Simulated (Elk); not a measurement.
# Ni3Sn2S2: parallel, opposed and spinless runs

A self-consistent run ends on one state, which hangs on the start. Several orders of Ni3Sn2S2 are started in Elk and their energies compared.

Calculated with Elk 11.2.3 (patched build); PBE; all-electron APW+lo, Dirac cores, scalar-relativistic bands.

Report form: the programs' logs are mostly left out.

## 1. The starting structure

The structure is trigonal, space group R-3m (No. 166). Conventional cell: a = 5.459 Å, b = 5.459 Å, c = 13.169 Å, α = 90.00°, β = 90.00°, γ = 120.00°. Ni has 2 S at 2.22 Å nearest. Nearest to Sn lie 6 Ni at 2.70 Å and 6 S at 3.22 Å. Nearest to Sn lie 6 Ni at 2.73 Å and 2 S at 2.83 Å. S has 3 Ni at 2.22 Å and 4 Sn at 2.83 to 3.22 Å nearest. Farther neighbours and most contacts between anions are not listed.

## 2. Order 1, typed as ferro +++

Parallel moments need no larger cell; this start tests for a ferromagnetic state only.

The last three numbers of an atom's line are a seed field in its sphere. It points against the wanted moment and shrinks by the factor reducebf each loop.

The input, elk.in:

```
tasks
  0
  33
  73

xctype
  20

rgkmax
  7.0

nempty
  8

swidth
  0.003675

reducebf
  0.5

epsengy
  1e-05

maxscl
  100

lmaxi
  3

spinpol
  .true.

sppath
  './'

avec
  5.15843066133 2.97822133083 8.29502069205
  -5.15843066133 2.97822133083 8.29502069205
  0.00000000000 -5.95644266185 8.29502069205

atoms
  3
  'Ni.in'
  3
  0.0000000000 0.5000000000 0.5000000000   0.000000 0.000000 -0.050000
  0.5000000000 0.0000000000 0.5000000000   0.000000 0.000000 -0.050000
  0.5000000000 0.5000000000 0.0000000000   0.000000 0.000000 -0.050000
  'Sn.in'
  2
  0.5000000000 0.5000000000 0.5000000000   0.000000 0.000000 0.000000
  0.0000000000 0.0000000000 0.0000000000   0.000000 0.000000 0.000000
  'S.in'
  2
  0.2150000000 0.2150000000 0.2150000000   0.000000 0.000000 0.000000
  0.7850000000 0.7850000000 0.7850000000   0.000000 0.000000 0.000000

ngridk
  8 8 8

plot3d
  0 0 0
  1 0 0
  0 1 0
  0 0 1
  28 28 28
```

On the command line:

```
$ OMP_NUM_THREADS=4 elk
```

The job ended after 31 min (4 threads of Arm Neoverse V1, shared host; peak memory 0.76 GiB).

The moments died away, and this build then starts once more from a stronger push, within the same count of loops. That gave no lower state.

The spin moment in the muffin-tin sphere vanishes on all atoms.

This step gave:

| Property | Result |
| --- | --- |
| final state | non-magnetic |

After 42 cycles the seed has died away: no moment is left.

## 3. Order 2, typed as ferri ++-

Another pattern of signs weighs the neighbour shells otherwise.

elk.in: that of step 2 with these lines changed.

```diff
@@ -2,4 +2,2 @@
   0
-  33
-  73
 
@@ -46,3 +44,3 @@
   0.5000000000 0.0000000000 0.5000000000   0.000000 0.000000 -0.050000
-  0.5000000000 0.5000000000 0.0000000000   0.000000 0.000000 -0.050000
+  0.5000000000 0.5000000000 0.0000000000   0.000000 0.000000 0.050000
   'Sn.in'
@@ -58,8 +56 @@
   8 8 8
-
-plot3d
-  0 0 0
-  1 0 0
-  0 1 0
-  0 0 1
-  28 28 28
```

On the command line:

```
$ OMP_NUM_THREADS=4 elk
```

The job ended after 75 min (4 threads; peak memory 0.9 GiB).

The moments died away, and this build then starts once more from a stronger push, within the same count of loops. That gave no lower state.

The spin moment in the muffin-tin sphere vanishes on all atoms.

Numbers from this step:

```yaml
final_state: non-magnetic
```

It ends in the same state without moments as the first start; the 0.0084 meV between them is numerical noise.

## 4. Run 3 (no spin polarisation)

This run holds no moments, which gives a state to set the others against.

elk.in: that of step 3 with these lines changed.

```diff
@@ -15,5 +15,2 @@
 
-reducebf
-  0.5
-
 epsengy
@@ -26,5 +23,2 @@
   3
-
-spinpol
-  .true.
 
@@ -42,5 +36,5 @@
   3
-  0.0000000000 0.5000000000 0.5000000000   0.000000 0.000000 -0.050000
-  0.5000000000 0.0000000000 0.5000000000   0.000000 0.000000 -0.050000
-  0.5000000000 0.5000000000 0.0000000000   0.000000 0.000000 0.050000
+  0.0000000000 0.5000000000 0.5000000000   0.000000 0.000000 0.000000
+  0.5000000000 0.0000000000 0.5000000000   0.000000 0.000000 0.000000
+  0.5000000000 0.5000000000 0.0000000000   0.000000 0.000000 0.000000
   'Sn.in'
```

On the command line:

```
$ OMP_NUM_THREADS=4 elk
```

It took 1.9 min on 4 threads; peak memory 0.32 GiB.

Read from the output:

```yaml
density_of_states_at_the_fermi_level: 3.817 states/eV/cell
final_state: non-magnetic (no spin polarisation)
```

It ends in the same state without moments as the first start; the 0.0027 meV between them is numerical noise.

## 5. Ranking

These are free energies at a smearing of 0.1 eV, so its entropy term is in the differences. They are divided by the number of seeded atoms, so that cells of unlike size compare.

Orders:

```tsv
start	final state	typed order kept	energy over the lowest (meV a seeded atom)	largest sphere moment (μB)	net moment (μB a primitive cell)	DOS at the Fermi level (states/eV a primitive cell)	mesh matched	CPU time (s)
ferro +++	non-magnetic	no	0.008372	0	0	3.817	yes	7210
ferri ++-	non-magnetic	no	0	0	0	3.817	yes	17745
no spin polarisation	non-magnetic	-	0.01108	0	0	3.817	yes	438.4
```

## 6. Summary of results

```json
{"lowest state found": "non-magnetic (typed ferro +++)", "largest site moment": "0 μB"}
```

In words: The lowest state carries no moment above 0.15 μB, and no start kept one. This is the lowest of 3 finished starts, no proof of the ground state. With a GGA and lmaxo under 10 this build's totals carry angular errors that reach some ten meV an atom in oxides, so smaller differences are in doubt.

[Logs and program files are shortened in this print: banners, set-up blocks, solver, clock and traceback lines can be left out without a mark of their own.]

[Logs are printed without paths, hosts, clocks, repeated set-up lines and the standing remarks that a program may print on its own settings, such as how far it seeks lower states.]

[Hosts, paths, dates, database ids (printed as entryN), source tags and the programs' standing remarks are cut or masked in the printed files.]

[Where a cell is said to come from a database of computed structures, the database is the Materials Project.]
